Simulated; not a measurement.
# Preparing ThSiO4 (I4_1/amd) as a host crystal

Aim: the runs on the perfect crystal ThSiO4 (I4_1/amd) that a defect calculation needs first.

Program: an electronic-structure code. Level of theory: plane-wave PAW DFT, r2SCAN; relaxation of the host's cell and atoms, in the first sound run; inputs show where later runs differ. Results are calculated unless marked as measured.

Most raw output is cut from this account.

## (1) The structure

The structure is tetragonal, space group I4_1/amd (No. 141). Conventional cell: a = 7.142 Å, b = 7.142 Å, c = 6.336 Å, α = 90.00°, β = 90.00°, γ = 90.00°. Nearest to Th lie 8 O at 2.37 to 2.47 Å. Nearest to Si lie 4 O at 1.64 Å. Nearest to O lie 1 Si at 1.64 Å and 2 Th at 2.37 to 2.47 Å. Farther neighbours and most contacts between anions are not listed.

## (2) Host cell relaxation

Cell and atoms are relaxed together, until forces and stress fall under their thresholds.

cell/input.yaml reads:

```yaml
crystal:
  lattice:
    - [-3.5711228, 3.5711228, 3.167927]
    - [3.5711228, -3.5711228, 3.167927]
    - [3.5711228, 3.5711228, -3.167927]
  atoms:
    - { symbol: Th, position: [0.5, 0.5, 0.0] }
    - { symbol: Th, position: [0.25, 0.75, 0.5] }
    - { symbol: Si, position: [0.0, 0.0, 0.0] }
    - { symbol: Si, position: [0.75, 0.25, 0.5] }
    - { symbol: O, position: [0.16514533, 0.34161518, 0.17646986] }
    - { symbol: O, position: [0.73867547, 0.41514532, 0.32353014] }
    - { symbol: O, position: [0.09161518, 0.41514533, 0.67646986] }
    - { symbol: O, position: [0.16514533, 0.98867547, 0.82353014] }
    - { symbol: O, position: [0.65838482, 0.83485468, 0.82353014] }
    - { symbol: O, position: [0.58485468, 0.26132453, 0.67646986] }
    - { symbol: O, position: [0.58485467, 0.90838482, 0.32353014] }
    - { symbol: O, position: [0.01132453, 0.83485468, 0.17646986] }
basis:
  ecutwfc: 500
  xc_grid: 2
hamiltonian:
  xc: r2scan
kpoints:
  mp_grid: { grid: [6, 6, 6] }
scf:
  occupations: { method: fixed }
  max_iter: 100
relax:
  f_tol: 0.005
  max_steps: 60
  cell: {}
output:
  forces: true
  stress: true
checkpoint:
  write: "../cell.run"
  compress: false
  write_wavefunctions: false
  write_every: 100000
```

Started as:

```console
$ dft run input.yaml --threads 4 --pin off --max-ram 7536MiB --backend cpu --events-out ev --progress --plain --runs-dir out
```

Wall time 33 s (4 threads of Arm Neoverse V1, shared host); peak memory 0.82 GiB.

Step by step:

```csv
step,energy less that of the first step (eV),largest force component (eV/Å),pressure (GPa),volume (Å³)
1,0.0000,0.0424,0.04,161.60
2,-0.0002,0.0059,-0.34,162.10
3,-0.0006,0.0088,-0.03,161.82
4,-0.0006,0.0005,0.00,161.80
5*,-0.0008,0.0005,0.00,161.80
```

Relaxation steps marked * repeat the geometry before them on a plane-wave basis chosen anew for their cell, so energy and pressure can jump there.

The run keeps the 16 symmetry operations that it works with, so distortions that break them were not tested.

```csv
"conventional cell, symmetrised",before,after,change
a (Å),7.142,7.151,+0.1 %
b (Å),7.142,7.151,+0.1 %
c (Å),6.336,6.328,-0.1 %
volume (Å³/atom),13.47,13.48,+0.1 %
```

This step gave:

| Quantity | Value |
| --- | --- |
| pressure | -7.34e-4 GPa |

The cell grew by 0.1 % in volume.

## (3) Dielectric tensors of the host

The response to a uniform electric field gives the electronic dielectric tensor.

This step: plane-wave PAW DFPT, PBEsol; dielectric tensors, Born charges and zone-centre modes of the host.

eps/input.yaml reads:

```yaml
crystal:
  lattice:
    - [-3.5755403976, 3.5755403976, 3.163942618]
    - [3.5755403976, -3.5755403976, 3.163942618]
    - [3.5755403976, 3.5755403976, -3.163942618]
  atoms:
    - { symbol: Th, position: [0.5, 0.5, 0.0] }
    - { symbol: Th, position: [0.25, 0.75, 0.5] }
    - { symbol: Si, position: [0.0, 0.0, 0.0] }
    - { symbol: Si, position: [0.75, 0.25, 0.5] }
    - { symbol: O, position: [0.1651693441, 0.3413863603, 0.1762170162] }
    - { symbol: O, position: [0.7389523279, 0.4151693441, 0.3237829838] }
    - { symbol: O, position: [0.0913863603, 0.4151693441, 0.6762170162] }
    - { symbol: O, position: [0.1651693441, 0.9889523279, 0.8237829838] }
    - { symbol: O, position: [0.6586136397, 0.8348306559, 0.8237829838] }
    - { symbol: O, position: [0.5848306559, 0.2610476721, 0.6762170162] }
    - { symbol: O, position: [0.5848306559, 0.9086136397, 0.3237829838] }
    - { symbol: O, position: [0.0110476721, 0.8348306559, 0.1762170162] }
basis:
  ecutwfc: 420
hamiltonian:
  xc: pbesol
kpoints:
  mp_grid: { grid: [5, 5, 5] }
scf:
  occupations: { method: fixed }
  max_iter: 100
phonons:
  method: dfpt
  dielectric: true
  rigid_motions: translations
```

Run time: 4 min. Hardware: 4 threads; peak memory 2.5 GiB; 16 min of CPU time.

Electronic dielectric tensor:

```
3.70 0.00 0.00
0.00 3.70 0.00
0.00 0.00 3.93
```

Static dielectric tensor:

```
14.53  0.00  0.00
 0.00 14.53  0.00
 0.00  0.00 12.47
```

The principal values of the electronic dielectric tensor are 3.70, 3.70 and 3.93. The principal values of the static dielectric tensor are 12.47, 14.53 and 14.53.

## (4) Primitive cell on a dense mesh

A dense mesh gives the host's converged energy, against which the supercell's sampling is tested.

This step: plane-wave PAW DFT, r2SCAN; single point of the host's primitive cell on a dense mesh.

dense/input.yaml, as its differences from eps/input.yaml of step 3:

```diff
@@ -19,13 +19,10 @@
 basis:
-  ecutwfc: 420
+  ecutwfc: 500
+  xc_grid: 2
 hamiltonian:
-  xc: pbesol
+  xc: r2scan
 kpoints:
-  mp_grid: { grid: [5, 5, 5] }
+  mp_grid: { grid: [6, 6, 6] }
 scf:
-  occupations: { method: fixed }
-  max_iter: 100
-phonons:
-  method: dfpt
-  dielectric: true
-  rigid_motions: translations
+  occupations: { method: fermi_dirac, width: 0.01 }
+  max_iter: 80
```

Wall time 6.7 s (4 threads); peak memory 0.8 GiB; 26 s of CPU time.

## (5) Self-consistent run

This step: plane-wave PAW DFT, r2SCAN; single point of the defect-free supercell, a test of its k-points.

System of this step: ThSiO4 (I4_1/amd). The cell holds 48 atoms: 8 Th, 8 Si and 32 O. Its edges and angles: a = 9.549 Å, b = 9.549 Å, c = 10.113 Å, α = 58.0°, β = 58.0°, γ = 64.0°.

pristine.sampling/input.yaml reads:

```yaml
crystal:
  lattice:
    - [0.0, 7.1510807951, 6.327885236]
    - [7.1510807951, 0.0, 6.327885236]
    - [7.1510807951, 7.1510807951, 0.0]
  atoms:
    - { symbol: Th, position: [0.0, 0.0, 0.5] }
    - { symbol: Th, position: [0.25, 0.25, 0.75] }
    - { symbol: Th, position: [0.5, 0.5, 0.0] }
    - { symbol: Th, position: [0.75, 0.75, 0.25] }
    - { symbol: Th, position: [0.125, 0.625, 0.375] }
    - { symbol: Th, position: [0.375, 0.875, 0.625] }
    - { symbol: Th, position: [0.625, 0.125, 0.875] }
    - { symbol: Th, position: [0.875, 0.375, 0.125] }
[... 36 atom lines left out ...]
    - { symbol: O, position: [0.005523836, 0.8293068198, 0.1706931802] }
    - { symbol: O, position: [0.255523836, 0.0793068198, 0.4206931802] }
    - { symbol: O, position: [0.505523836, 0.3293068198, 0.6706931802] }
    - { symbol: O, position: [0.755523836, 0.5793068198, 0.9206931802] }
basis:
  ecutwfc: 500
  xc_grid: 2
hamiltonian:
  xc: r2scan
kpoints:
  mp_grid: { grid: [1, 1, 1] }
scf:
  occupations: { method: fermi_dirac, width: 0.01 }
  max_iter: 80
```

Elapsed: 5.5 s, on 4 threads; peak memory 1 GiB; 21 s of CPU time.

Numbers from this step:

* energy over dense mesh: -4.54e-4 eV/atom

## (6) Defect free supercell relaxed from its symmetric sites

This cell, the one that will hold the defects, is built from the relaxed host. Its coarser k-points can move the atoms a little, so it is relaxed from the symmetric sites, as the reference for the test of stability.

This step: plane-wave PAW DFT, r2SCAN; relaxation of the defect-free supercell from its symmetric sites.

pristine.symmetric/input.yaml, as its differences from pristine.sampling/input.yaml of step 5:

```diff
@@ -64 +64,12 @@
   max_iter: 80
+output:
+  forces: true
+relax:
+  f_tol: 0.01
+  max_steps: 60
+  escape_saddle: false
+checkpoint:
+  write: "../pristine.symmetric.run"
+  compress: false
+  write_wavefunctions: false
+  write_every: 100000
```

Run time: 12 s. Hardware: 4 threads; peak memory 1 GiB; 43 s of CPU time.

Hardly anything moved in the relaxation; the energy changed by under 0.2 meV an atom.

## (7) Defect free supercell relaxed from displaced atoms

This step: plane-wave PAW DFT, r2SCAN; relaxation of the defect-free supercell from random displacements, a test of the host's stability.

pristine.rattled/input.yaml, as its differences from pristine.symmetric/input.yaml of step 6:

```diff
@@ -68,6 +68,6 @@
   f_tol: 0.01
-  max_steps: 60
-  escape_saddle: false
+  max_steps: 120
+  random_displacement: { amplitude: 0.08, seed: 8174 }
 checkpoint:
-  write: "../pristine.symmetric.run"
+  write: "../pristine.rattled.run"
   compress: false
```

Wall time 33 s (4 threads); peak memory 1 GiB.

The steps of the relaxation:

```csv
step,energy less that of the first step (eV),largest force component (eV/Å)
1,0.0000,5.2740
2,-1.3933,3.6694
3,-3.6211,0.0654
4,-3.6227,0.0032
5,-3.6227,0.0032
```

The relaxation ends 75 meV an atom lower than the displaced start, with a largest force component of 0.0032 eV/Å.

## (8) Results

| Property | Result |
| --- | --- |
| primitive cell vectors, lengths | 5.965, 5.965, 5.965 Å |
| electronic dielectric constant | principal values (3.70, 3.70, 3.93) |
| static dielectric constant | principal values (12.47, 14.53, 14.53) |
| gap on the k-mesh of the response run (PBEsol) | 4.90 eV |
| supercell relaxed in its symmetry less the displaced and relaxed one | 0.000 eV |
| energy an atom at the zone centre alone less that on the dense mesh | 0.000 eV |

In words: Step 7: The energy fell by 3.623 eV from the randomly displaced start; the atoms end within 0.005 Å of the sites as typed, once the mean shift is taken out. The displaced cell ends within 0.01 eV of the symmetric one relaxed in its symmetry, so no lower structure shows in this supercell. The k-mesh can miss the band edges, so this gap is an upper bound at this level. All at zero temperature.

[Logs are printed without paths, hosts, clocks, repeated set-up lines and the standing remarks that a program may print on its own settings, such as how far it seeks lower states.]

[Hosts, paths, dates, database ids (printed as entryN), source tags and the programs' standing remarks are cut or masked in the printed files.]

[Runs of the host that timed out are not shown.]

[For some hosts the program warned that the k-mesh of the response run may be too coarse for force constants and the static dielectric constant; such warnings are not always shown.]
